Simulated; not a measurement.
**Charge state 0 of H_O in Li2O (Fm-3m)**

Aim: the structure, spin and electronic states of H_O in Li2O (Fm-3m) with charge 0. The model is a cell of 81 host atoms with 1 O taken out and 1 H put in.

Calculated with an electronic-structure code; plane-wave PAW DFT, PBEsol and r2SCAN; relaxation and single points of a defect supercell.

## (1) Set-up

The cell holds 81 atoms: 54 Li, 26 O and 1 H. Its edges and angles: a = 9.712 Å, b = 9.712 Å, c = 9.712 Å, α = 60.0°, β = 60.0°, γ = 60.0°. It derives from Li2O (space group Fm-3m). Nearest the centre at fractional (0.667, 0.333, 0.667): H72 at 0.00 Å, Li62 at 1.98 Å, Li44 at 1.98 Å, Li58 at 1.98 Å, Li40 at 1.98 Å, Li31 at 1.98 Å, Li68 at 1.98 Å, Li34 at 1.98 Å.

Screening for the image-charge correction: ε∞ = 2.94, ε0 = 7.44, from a response run on this crystal (DFPT, PBEsol) at that run's own cell.

The cell's shortest repeat is 9.7 Å.

Spin is on, and the cell's moment is fixed at 1 μB.

## (2) Relaxing the atoms, PBEsol

Each atom starts 0.05 Å or so off its site in a random direction: a symmetric start keeps its symmetry, and would miss off-centre moves and Jahn–Teller distortions. Forces are taken at one point at (¼, ¼, ¼). The electron count is odd, so at least one spin is unpaired; this run locks the moment at 1 μB.

The input, q0_M1.relax/input.yaml:

```yaml
crystal:
  lattice:
    - [0.0, 6.86718926, 6.86718926]
    - [6.86718926, 0.0, 6.86718926]
    - [6.86718926, 6.86718926, 0.0]
  atoms:
    - { symbol: Li, position: [0.25, 0.25, 0.25] }
    - { symbol: Li, position: [0.08333333, 0.08333333, 0.08333333] }
    - { symbol: O, position: [0.0, 0.0, 0.0] }
    - { symbol: Li, position: [0.25, 0.25, 0.58333333] }
    - { symbol: Li, position: [0.08333333, 0.08333333, 0.41666667] }
    - { symbol: O, position: [0.0, 0.0, 0.33333333] }
    - { symbol: Li, position: [0.25, 0.25, 0.91666667] }
    - { symbol: Li, position: [0.08333333, 0.08333333, 0.75] }
    - { symbol: O, position: [0.0, 0.0, 0.66666667] }
    - { symbol: Li, position: [0.25, 0.58333333, 0.25] }
    - { symbol: Li, position: [0.08333333, 0.41666667, 0.08333333] }
    - { symbol: O, position: [0.0, 0.33333333, 0.0] }
    - { symbol: Li, position: [0.25, 0.58333333, 0.58333333] }
    - { symbol: Li, position: [0.08333333, 0.41666667, 0.41666667] }
    - { symbol: O, position: [0.0, 0.33333333, 0.33333333] }
    - { symbol: Li, position: [0.25, 0.58333333, 0.91666667] }
    - { symbol: Li, position: [0.08333333, 0.41666667, 0.75] }
    - { symbol: O, position: [0.0, 0.33333333, 0.66666667] }
    - { symbol: Li, position: [0.25, 0.91666667, 0.25] }
    - { symbol: Li, position: [0.08333333, 0.75, 0.08333333] }
    - { symbol: O, position: [0.0, 0.66666667, 0.0] }
    - { symbol: Li, position: [0.25, 0.91666667, 0.58333333] }
    - { symbol: Li, position: [0.08333333, 0.75, 0.41666667] }
    - { symbol: O, position: [0.0, 0.66666667, 0.33333333] }
    - { symbol: Li, position: [0.25, 0.91666667, 0.91666667] }
    - { symbol: Li, position: [0.08333333, 0.75, 0.75] }
    - { symbol: O, position: [0.0, 0.66666667, 0.66666667] }
    - { symbol: Li, position: [0.58333333, 0.25, 0.25] }
    - { symbol: Li, position: [0.41666667, 0.08333333, 0.08333333] }
    - { symbol: O, position: [0.33333333, 0.0, 0.0] }
    - { symbol: Li, position: [0.58333333, 0.25, 0.58333333] }
    - { symbol: Li, position: [0.41666667, 0.08333333, 0.41666667] }
    - { symbol: O, position: [0.33333333, 0.0, 0.33333333] }
    - { symbol: Li, position: [0.58333333, 0.25, 0.91666667] }
    - { symbol: Li, position: [0.41666667, 0.08333333, 0.75] }
    - { symbol: O, position: [0.33333333, 0.0, 0.66666667] }
    - { symbol: Li, position: [0.58333333, 0.58333333, 0.25] }
    - { symbol: Li, position: [0.41666667, 0.41666667, 0.08333333] }
    - { symbol: O, position: [0.33333333, 0.33333333, 0.0] }
    - { symbol: Li, position: [0.58333333, 0.58333333, 0.58333333] }
    - { symbol: Li, position: [0.41666667, 0.41666667, 0.41666667] }
    - { symbol: O, position: [0.33333333, 0.33333333, 0.33333333] }
    - { symbol: Li, position: [0.58333333, 0.58333333, 0.91666667] }
    - { symbol: Li, position: [0.41666667, 0.41666667, 0.75] }
    - { symbol: O, position: [0.33333333, 0.33333333, 0.66666667] }
    - { symbol: Li, position: [0.58333333, 0.91666667, 0.25] }
    - { symbol: Li, position: [0.41666667, 0.75, 0.08333333] }
    - { symbol: O, position: [0.33333333, 0.66666667, 0.0] }
    - { symbol: Li, position: [0.58333333, 0.91666667, 0.58333333] }
    - { symbol: Li, position: [0.41666667, 0.75, 0.41666667] }
    - { symbol: O, position: [0.33333333, 0.66666667, 0.33333333] }
    - { symbol: Li, position: [0.58333333, 0.91666667, 0.91666667] }
    - { symbol: Li, position: [0.41666667, 0.75, 0.75] }
    - { symbol: O, position: [0.33333333, 0.66666667, 0.66666667] }
    - { symbol: Li, position: [0.91666667, 0.25, 0.25] }
    - { symbol: Li, position: [0.75, 0.08333333, 0.08333333] }
    - { symbol: O, position: [0.66666667, 0.0, 0.0] }
    - { symbol: Li, position: [0.91666667, 0.25, 0.58333333] }
    - { symbol: Li, position: [0.75, 0.08333333, 0.41666667] }
    - { symbol: O, position: [0.66666667, 0.0, 0.33333333] }
    - { symbol: Li, position: [0.91666667, 0.25, 0.91666667] }
    - { symbol: Li, position: [0.75, 0.08333333, 0.75] }
    - { symbol: O, position: [0.66666667, 0.0, 0.66666667] }
    - { symbol: Li, position: [0.91666667, 0.58333333, 0.25] }
    - { symbol: Li, position: [0.75, 0.41666667, 0.08333333] }
    - { symbol: O, position: [0.66666667, 0.33333333, 0.0] }
    - { symbol: Li, position: [0.91666667, 0.58333333, 0.58333333] }
    - { symbol: Li, position: [0.75, 0.41666667, 0.41666667] }
    - { symbol: O, position: [0.66666667, 0.33333333, 0.33333333] }
    - { symbol: Li, position: [0.91666667, 0.58333333, 0.91666667] }
    - { symbol: Li, position: [0.75, 0.41666667, 0.75] }
    - { symbol: H, position: [0.66666667, 0.33333333, 0.66666667] }
    - { symbol: Li, position: [0.91666667, 0.91666667, 0.25] }
    - { symbol: Li, position: [0.75, 0.75, 0.08333333] }
    - { symbol: O, position: [0.66666667, 0.66666667, 0.0] }
    - { symbol: Li, position: [0.91666667, 0.91666667, 0.58333333] }
    - { symbol: Li, position: [0.75, 0.75, 0.41666667] }
    - { symbol: O, position: [0.66666667, 0.66666667, 0.33333333] }
    - { symbol: Li, position: [0.91666667, 0.91666667, 0.91666667] }
    - { symbol: Li, position: [0.75, 0.75, 0.75] }
    - { symbol: O, position: [0.66666667, 0.66666667, 0.66666667] }
  host:
    repeats: [3, 3, 3]
    atoms:
      - { symbol: Li, position: [0.75, 0.75, 0.75] }
      - { symbol: Li, position: [0.25, 0.25, 0.25] }
      - { symbol: O, position: [0.0, 0.0, 0.0] }
basis:
  ecutwfc: 420
  xc_grid: 2
hamiltonian:
  xc: pbesol
  pseudopotentials: { kind: paw, paw: { folder: soft_1 }, xc_functional: pbe }
kpoints:
  mp_grid: { grid: [1, 1, 1], shift: [0.25, 0.25, 0.25] }
magnetization:
  spin_polarized: true
  initial_magnetization: 1
  spin_locking: { lock_magnetization: hard }
scf:
  occupations: { method: fixed }
  max_iter: 80
output:
  forces: true
  charged_corrections:
    epsilon: 2.94
    static_epsilon: 7.44
    defect_position: [0.666667, 0.333333, 0.666667]
relax:
  f_tol: 0.02
  max_steps: 80
  random_displacement: { amplitude: 0.05, seed: 1300 }
checkpoint:
  write: "../q0_M1.relax.run"
  compress: false
  write_wavefunctions: true
  write_every: 100000
```

Started as:

```
$ dft run input.yaml --threads 4 --pin off --max-ram 7536MiB --backend cpu --events-out ev --progress --plain --runs-dir out
```

Numbers of over 12 decimals in the logs are rounded to 6 here.

What it wrote:

```text
[... repeated set-up lines and file paths are left out, and long positions are rounded to six places ...]
Engine: dft, aarch64-unknown-linux-gnu
Pseudopotentials: kind: paw
Pseudopotential: Li, paw, valence charge 3, recommended cutoff 420 eV (normal), soft_1/Li.paw
Pseudopotential: O, paw, valence charge 6, recommended cutoff 420 eV (normal), soft_1/O.paw
Pseudopotential: H, paw, valence charge 1, recommended cutoff 420 eV (normal), soft_1/H.paw
Functional definition: PBEsol
  exchange = pbesol_x
  correlation = pbesol_c
Crystal: 81 atoms, lattice volume = 647.690 Å³
Basis set: ecut = 420 eV, 12627 PW (Γ), exchange–correlation on 144×144×144 points (8 copies of the dense FFT grid, shifted against one another)
Bands: 241, of which v1, the nominal top of the filled ones, is band 160 counted from 1 (159 counted from 0)
Symmetry: 1 space group operations
k-points: 1
Non-local potential: Li, projectors of the file, l = 0: 3, l = 1: 2, l = 2: 1
Non-local potential: O, projectors of the file, l = 0: 2, l = 1: 2, l = 2: 1
Non-local potential: H, projectors of the file, l = 0: 2, l = 1: 1
PAW form: soft (Blöchl's): semilocal exchange-correlation on the pseudo side does not see the compensation charge
PAW frozen core: O, regenerated for the run's functional, and the local potential with it (the file was generated under x = pbe(κ = 0.804, μ = 0.219515), c = pbe(β = 0.066725))
PAW one-centre angular grid: Li, 110 points (default); XC on 64 Gauss nodes
PAW one-centre angular grid: O, 110 points (default); XC on 64 Gauss nodes
PAW one-centre angular grid: H, 110 points (default); XC on 64 Gauss nodes
Initial density: superposition of atomic densities (chi_scale 0.1, normalization cell, long waves kept (reshape's long-wave potential 0.38 eV rms))
Starting moments: Σ|m| = 1 μB on 81 of 81 sites
Initial wavefunctions: pseudopotential atomic-orbital guess
Functional: x = pbesol(κ = 0.804, μ = 0.123457), c = pbesol(β = 0.046)
SCF iter   1: F=—  HF=-25634.981200 eV  |F-HF|=—  |Δ(HF+E_count)|=         —  Δρ=2.68e-2 (↑2.48e-2 ↓2.68e-2)  dr2=1.21e1  dr2_m=5.30e-2  M=1.000 μB ∫|m|=1.009 μB  β_m=0.30  ethr=3.10e-3  ⟨swp⟩=4.0  Hψ=1472  notcnv=0  defer=154
preconditioner: auto → Resta (q_TF=auto, 2.425 Å⁻¹)  ε∞=2.9  [insulator: Δε(μ)=0.105 eV  Ē_g=15.313 eV  n_scr=168 (ndim 8)  ℏωp=21.2 eV  f_vac=0.000  ε∞_Penn≈2.9]
spin=Collinear: Resta preconditioning applied to the charge; magnetization (m = ρ↑ − ρ↓) channel mixes plain (no charge-response kernel on spin).
SCF iter   2: F=—  HF=-25634.460092 eV  |F-HF|=—  |Δ(HF+E_count)|=   5.21e-1  Δρ=1.92e-2 (↑1.75e-2 ↓1.92e-2)  dr2=6.67e0  dr2_m=2.45e-2  M=1.000 μB ∫|m|=1.015 μB  β_m=0.65  ethr=3.10e-3  ⟨swp⟩=2.0  Hψ=503  notcnv=0  defer=158
SCF iter   3: F=—  HF=-25635.862733 eV  |F-HF|=—  |Δ(HF+E_count)|=    1.40e0  Δρ=8.06e-3 (↑8.06e-3 ↓7.77e-3)  dr2=1.04e0  dr2_m=5.88e-4  M=1.000 μB ∫|m|=1.082 μB  β_m=0.56  ethr=2.09e-3  ⟨swp⟩=2.5  Hψ=667  notcnv=0  defer=152
SCF iter   4: F=—  HF=-25635.666840 eV  |F-HF|=—  |Δ(HF+E_count)|=   1.96e-1  Δρ=1.31e-3 (↑1.31e-3 ↓1.27e-3)  dr2=4.31e-2  dr2_m=4.63e-4  M=1.000 μB ∫|m|=1.096 μB  β_m=0.78  ethr=3.25e-4  ⟨swp⟩=2.0  Hψ=663  notcnv=0  defer=159
SCF iter   5: F=—  HF=-25635.695460 eV  |F-HF|=—  |Δ(HF+E_count)|=   2.86e-2  Δρ=6.16e-4 (↑5.85e-4 ↓6.16e-4)  dr2=7.01e-3  dr2_m=1.71e-5  M=1.000 μB ∫|m|=1.115 μB  β_m=0.73  ethr=1.35e-5  ⟨swp⟩=3.0  Hψ=523  notcnv=0  defer=159
SCF iter   6: F=—  HF=-25635.695854 eV  |F-HF|=—  |Δ(HF+E_count)|=   3.95e-4  Δρ=2.92e-4 (↑2.92e-4 ↓2.90e-4)  dr2=1.62e-3  dr2_m=6.66e-6  M=1.000 μB ∫|m|=1.118 μB  β_m=0.65  ethr=2.20e-6  ⟨swp⟩=2.0  Hψ=697  notcnv=0  defer=159
SCF iter   7: F=—  HF=-25635.695868 eV  |F-HF|=—  |Δ(HF+E_count)|=   1.35e-5  Δρ=1.05e-4 (↑1.05e-4 ↓1.02e-4)  dr2=2.03e-4  dr2_m=1.55e-6  M=1.000 μB ∫|m|=1.120 μB  β_m=0.83  ethr=5.08e-7  ⟨swp⟩=2.0  Hψ=493  notcnv=0  defer=159
SCF iter   8: F=—  HF=-25635.695914 eV  |F-HF|=—  |Δ(HF+E_count)|=   4.63e-5  Δρ=2.98e-5 (↑2.97e-5 ↓2.98e-5)  dr2=1.74e-5  dr2_m=1.23e-7  M=1.000 μB ∫|m|=1.121 μB  β_m=0.69  ethr=6.37e-8  ⟨swp⟩=2.0  Hψ=541  notcnv=0  defer=159
SCF iter   9: F=-25635.695915 eV  HF=-25635.695915 eV  |F-HF|=3.83e-8  |Δ(HF+E_count)|=   3.09e-7  Δρ=5.31e-6 (↑5.31e-6 ↓5.25e-6)  dr2=5.35e-7  dr2_m=2.60e-8  M=1.000 μB ∫|m|=1.121 μB  ethr=3.13e-9  ⟨swp⟩=3.0  Hψ=976  notcnv=0
SCF 1 converged in 9 iterations: F = -25635.695915 eV  dr2 = 5.35e-7
  greatest PAW one-centre occupation: 1.000 electrons in one spin orbital (limit 2), on the Li atom at site 30 (counted from 0), in its partial waves of l = 0
relax step   1: F+E_penalty+E_count = -25635.69591461 eV  Δ(F+E_penalty+E_count) = +0.000e0 eV  max|allowed force component| = 8.553e-1 eV/Å  Δτ_max = 0.0000 Å  (9 SCF iters, dr2 threshold 1.00e-5 eV, accepted)
[... the SCF cycles and remarks between the steps are left out from here to the last step ...]
relax step   2: F+E_penalty+E_count = -25636.39646526 eV  Δ(F+E_penalty+E_count) = -7.006e-1 eV  max|allowed force component| = 3.605e-1 eV/Å  Δτ_max = 0.1165 Å  (6 SCF iters, dr2 threshold 4.57e-5 eV, accepted)
relax step   3: F+E_penalty+E_count = -25636.50349675 eV  Δ(F+E_penalty+E_count) = -1.070e-1 eV  max|allowed force component| = 5.900e-1 eV/Å  Δτ_max = 0.2000 Å  (8 SCF iters, dr2 threshold 8.12e-6 eV, accepted)
relax step   4: F+E_penalty+E_count = -25636.70090228 eV  Δ(F+E_penalty+E_count) = -1.974e-1 eV  max|allowed force component| = 1.468e-1 eV/Å  Δτ_max = 0.1419 Å  (6 SCF iters, dr2 threshold 6.18e-5 eV, accepted)
relax step   5: F+E_penalty+E_count = -25636.71292259 eV  Δ(F+E_penalty+E_count) = -1.202e-2 eV  max|allowed force component| = 3.979e-2 eV/Å  Δτ_max = 0.0214 Å  (8 SCF iters, dr2 threshold 1.35e-6 eV, accepted)
relax step   6: F+E_penalty+E_count = -25636.71559989 eV  Δ(F+E_penalty+E_count) = -2.677e-3 eV  max|allowed force component| = 3.506e-2 eV/Å  Δτ_max = 0.0169 Å  (8 SCF iters, accepted)
relax step   7: F+E_penalty+E_count = -25636.73220732 eV  Δ(F+E_penalty+E_count) = -1.661e-2 eV  max|allowed force component| = 1.355e-1 eV/Å  Δτ_max = 0.1487 Å  (9 SCF iters, accepted)
relax step   8: F+E_penalty+E_count = -25636.77735468 eV  Δ(F+E_penalty+E_count) = -4.515e-2 eV  max|allowed force component| = 1.623e-1 eV/Å  Δτ_max = 0.1952 Å  (6 SCF iters, dr2 threshold 1.43e-5 eV, accepted)
relax step   9: F+E_penalty+E_count = -25636.79208287 eV  Δ(F+E_penalty+E_count) = -1.473e-2 eV  max|allowed force component| = 1.852e-1 eV/Å  Δτ_max = 0.1951 Å  (6 SCF iters, dr2 threshold 2.63e-5 eV, accepted)
relax step  10: F+E_penalty+E_count = -25636.80701502 eV  Δ(F+E_penalty+E_count) = -1.493e-2 eV  max|allowed force component| = 5.969e-2 eV/Å  Δτ_max = 0.0824 Å  (5 SCF iters, dr2 threshold 3.43e-5 eV, accepted)
relax step  11: F+E_penalty+E_count = -25636.80572427 eV  Δ(F+E_penalty+E_count) = +1.291e-3 eV  max|allowed force component| = 9.508e-2 eV/Å  Δτ_max = 0.0595 Å  (8 SCF iters, rejected (line search))
relax step  12: F+E_penalty+E_count = -25636.81023160 eV  Δ(F+E_penalty+E_count) = -3.217e-3 eV  max|allowed force component| = 1.325e-2 eV/Å  Δτ_max = 0.0290 Å  (8 SCF iters, accepted)
SCF iter   1: F=—  HF=-25636.809638 eV  |F-HF|=—  |Δ(HF+E_count)|=         —  Δρ=1.26e-4 (↑1.25e-4 ↓1.26e-4)  dr2=2.39e-4  dr2_m=2.55e-6  M=1.000 μB ∫|m|=1.072 μB  β_m=0.30  ethr=5.04e-7  ⟨swp⟩=4.0  Hψ=821  notcnv=0  defer=159
SCF iter   2: F=—  HF=-25636.809658 eV  |F-HF|=—  |Δ(HF+E_count)|=   1.96e-5  Δρ=9.10e-5 (↑8.93e-5 ↓9.10e-5)  dr2=1.23e-4  dr2_m=1.32e-6  M=1.000 μB ∫|m|=1.071 μB  β_m=0.65  ethr=7.49e-8  ⟨swp⟩=1.0  Hψ=498  notcnv=0  defer=150
SCF iter   3: F=—  HF=-25636.809693 eV  |F-HF|=—  |Δ(HF+E_count)|=   3.53e-5  Δρ=1.68e-5 (↑1.64e-5 ↓1.68e-5)  dr2=5.94e-6  dr2_m=1.39e-8  M=1.000 μB ∫|m|=1.071 μB  β_m=0.57  ethr=3.85e-8  ⟨swp⟩=2.0  Hψ=594  notcnv=0  defer=150
SCF iter   4: F=—  HF=-25636.810323 eV  |F-HF|=—  |Δ(HF+E_count)|=   6.30e-4  Δρ=4.49e-6 (↑4.49e-6 ↓4.35e-6)  dr2=4.88e-7  dr2_m=6.17e-9  M=1.000 μB ∫|m|=1.071 μB  β_m=0.74  ethr=1.86e-9  ⟨swp⟩=2.0  Hψ=523  notcnv=0  defer=150
iter 5 did not close the SCF: its close was put off for a magnetic moment that had not settled (scf_convergence_deferred on its scf_iter line)
SCF iter   5: F=-25636.810323 eV  HF=-25636.810323 eV  |F-HF|=2.19e-9  |Δ(HF+E_count)|=   1.40e-8  Δρ=1.09e-6 (↑1.01e-6 ↓1.09e-6)  dr2=2.48e-8  dr2_m=3.73e-10  M=1.000 μB ∫|m|=1.071 μB  β_m=0.84  ethr=3.13e-11  ⟨swp⟩=3.0  Hψ=1128  notcnv=0
SCF iter   6: F=-25636.810323 eV  HF=-25636.810323 eV  |F-HF|=1.15e-8  |Δ(HF+E_count)|=   8.23e-9  Δρ=8.63e-7 (↑8.63e-7 ↓8.47e-7)  dr2=1.46e-8  dr2_m=6.26e-11  M=1.000 μB ∫|m|=1.071 μB  ethr=7.77e-12  ⟨swp⟩=1.0  Hψ=1033  notcnv=0
SCF 13 converged in 6 iterations: F = -25636.810323 eV  dr2 = 1.46e-8
relax step  13: F+E_penalty+E_count = -25636.81032340 eV  Δ(F+E_penalty+E_count) = -9.180e-5 eV  max|allowed force component| = 1.263e-2 eV/Å  Δτ_max = 0.0081 Å  (6 SCF iters, accepted)
NSCF: frozen V_eff on 1 k-points
the band table was solved once a step of the walk had ended and its energy, with any forces and stress, was formed, with the checks that follow a solve (2326 applications of the Hamiltonian). They found nothing against the state; [...]
SCF converged after 6 iterations
Stability checked in part: among states of this total moment the steps that led to this state did not find it unstable. No probe was made; neither looks for a lower state of another moment (fixed_total_moment; see scf.lower_state_search)
Magnetization: 1.0000 μB (160.0000 up, 159.0000 down)
Absolute magnetization: 1.0698 μB (∫|ρ↑−ρ↓|, with the PAW one-centre terms)
Spin contamination: 0.0029 ħ² per cell (⟨S²⟩ above its minimum at these occupations)
Per-site moments (μB) at R_I (Å): [(0.000673469, 0.814763), (0.000649717, 0.806549), (0.00085907, 0.803818), [... 78 left out ...]
Free energy (F): -25636.810323 eV
Harris-Foulkes:  -25636.810323 eV  (|F-HF|=1.15e-8)
Internal energy: -25636.810323 eV  (E = F + TS)
E sigma→0 (E₀):  -25636.810323 eV
Fermi energy:    7.330642 (↑ 7.330642, ↓ 2.784151) eV
--- Per-component energies (eV) ---
  E_band       = -4615.291645
  E_kinetic    = 5376.675381
  E_local      = -15517.415623  (includes V_loc(G=0)·N_el)
  E_nonlocal   = 336.929351
  E_hartree    = 5139.098091
  E_xc         = -2381.431793
  E_vxc        = -3066.418490  (∫ρ·V_xc dr)
  E_paw        = -5308.465451  (= ΣΔE_a)
  E_vpaw       = -2023.292887  (= ΣTr[D̂ρ^β])
  E_aug_tail   = 0.035393  (compensation charges beyond the density's cutoff)
  E_ewald      = -13283.153158
  E_core_change = 0.917486  (= ΣΔE_core)
  E_smearing   = -0.000000  (= −TS)
  E_closure    = -0.000000  (closes the sum)
  Σ components = -25636.810323   (vs F -25636.810323, Δ=0.00e0)
--- Forces (eV/Å), atoms counted from 1 ---
  atom   1  Li     0.00058715     0.00103329     0.00118972
  atom   2  Li    -0.00185074    -0.00127311    -0.00220157
  [... 28 atoms left out ...]
  atom  31  Li     0.00090095     0.00247232     0.00298779
  [... 2 atoms left out ...]
  atom  34  Li    -0.00002892     0.00041565     0.00161670
  [... 5 atoms left out ...]
  atom  40  Li     0.00109223     0.00045031    -0.00168098
  [... 3 atoms left out ...]
  atom  44  Li     0.00151059     0.00156887     0.00189790
  [... 13 atoms left out ...]
  atom  58  Li     0.00085605    -0.00071178    -0.00402673
  [... 3 atoms left out ...]
  atom  62  Li    -0.00075015     0.00329708     0.00022213
  [... 3 atoms left out ...]
  atom  66  O      0.00546875     0.00066087     0.00490768
  [... 1 atom left out ...]
  atom  68  Li    -0.00275689    -0.00240802     0.00091214
  [... 2 atoms left out ...]
  atom  71  Li    -0.00144899    -0.00291952    -0.00372845
  atom  72  H      0.00024956    -0.00458636     0.00168904
  [... 9 atoms left out ...]
  max |Σ_I F_I| component: 2.38e-6 eV/Å
--- Band table (eV) ---
  k-point 0 ↑: bands = ["-39.4778", "-39.4653", "-39.4113", "-39.3982", [... 233 left out ...] "16.1088", "16.1129", "16.1256", "16.1388"]
  k-point 0 ↓: bands = ["-39.4646", "-39.4485", "-39.3899", "-39.3833", [... 233 left out ...] "16.1433", "16.1478", "16.1565", "16.1987"]
--- Relaxed structure (13 steps of the walk, 12 accepted, 0 SCFs on fresh bases) ---
  F+E_penalty+E_count = -25636.81032340 eV   max|allowed force component| = 1.263e-2 eV/Å
  atoms:
    - { symbol: Li, position: [0.249510, 0.249691, 0.249435] }
    - { symbol: Li, position: [0.085204, 0.081477, 0.084541] }
    [... 28 atoms left out ...]
    - { symbol: Li, position: [0.572686, 0.237761, 0.570756] }
    [... 2 atoms left out ...]
    - { symbol: Li, position: [0.584656, 0.251898, 0.921406] }
    [... 5 atoms left out ...]
    - { symbol: Li, position: [0.584356, 0.590192, 0.584173] }
    [... 3 atoms left out ...]
    - { symbol: Li, position: [0.412372, 0.415301, 0.747665] }
    [... 13 atoms left out ...]
    - { symbol: Li, position: [0.917199, 0.252726, 0.585307] }
    [... 3 atoms left out ...]
    - { symbol: Li, position: [0.748815, 0.073608, 0.748749] }
    [... 3 atoms left out ...]
    - { symbol: O, position: [0.667417, 0.334051, 0.003110] }
    [... 1 atom left out ...]
    - { symbol: Li, position: [0.748525, 0.416085, 0.407448] }
    [... 2 atoms left out ...]
    - { symbol: Li, position: [0.759664, 0.429506, 0.761481] }
    - { symbol: H, position: [0.680035, 0.360127, 0.690385] }
    [... 9 atoms left out ...]
```

It took 3.3 min on 4 threads of Arm Neoverse V1, shared host; peak memory 2 GiB; 13 min of CPU time.

Step by step:

| step | energy less that of the first step (eV) | largest force component (eV/Å) |
| --- | --- | --- |
| 1 | 0.0000 | 0.8553 |
| 2 | -0.7006 | 0.3605 |
| 3 | -0.8076 | 0.5900 |
| 4 | -1.0050 | 0.1468 |
| 5 | -1.0170 | 0.0398 |
| 6 | -1.0197 | 0.0351 |
| 7 | -1.0363 | 0.1355 |
| 8 | -1.0814 | 0.1623 |
| 9 | -1.0962 | 0.1852 |
| 10 | -1.1111 | 0.0597 |
| 11 | -1.1098 | 0.0951 |
| 12 | -1.1143 | 0.0132 |
| 13 | -1.1144 | 0.0126 |

Relaxation step 11 was tried and not accepted.

The atoms that moved most (Å, from the sites as typed, ahead of the random displacement, the mean shift of all atoms taken out):

| atom | dx | dy | dz | length |
| --- | --- | --- | --- | --- |
| H72 | 0.346 | 0.259 | 0.275 | 0.512 |
| Li31 | -0.172 | -0.155 | -0.158 | 0.280 |
| Li71 | 0.166 | 0.150 | 0.153 | 0.271 |
| Li62 | -0.077 | -0.012 | -0.076 | 0.109 |
| Li68 | -0.069 | -0.069 | -0.015 | 0.098 |
| O63 | -0.054 | -0.014 | -0.059 | 0.081 |
| O69 | -0.050 | -0.057 | -0.015 | 0.077 |
| Li40 | 0.052 | 0.018 | 0.053 | 0.076 |

The largest force component ends at 0.0126 eV/Å, within the tolerance of 0.02 eV/Å. The energy fell by 1.11 eV, counted from the randomly displaced start.

Neighbours of H72 at the end:

| atom | distance (Å) |
| --- | --- |
| Li71 | 1.746 |
| Li40 | 1.870 |
| Li34 | 1.880 |
| Li58 | 1.935 |
| Li44 | 2.194 |
| Li68 | 2.308 |
| Li62 | 2.335 |
| Li31 | 2.771 |

(Continued in part 2 of 2.)

[Logs are printed without paths, hosts, clocks, repeated set-up lines and the standing remarks that a program may print on its own settings, such as how far it seeks lower states.]

[Hosts, paths, dates, database ids (printed as entryN), source tags and the programs' standing remarks are cut or masked in the printed files.]

[A defect's name tells the site on which it was built; relaxed atoms can leave that site.]

[For some hosts the program warned that the k-mesh of the response run may be too coarse for force constants and the static dielectric constant; such warnings are not shown here.]
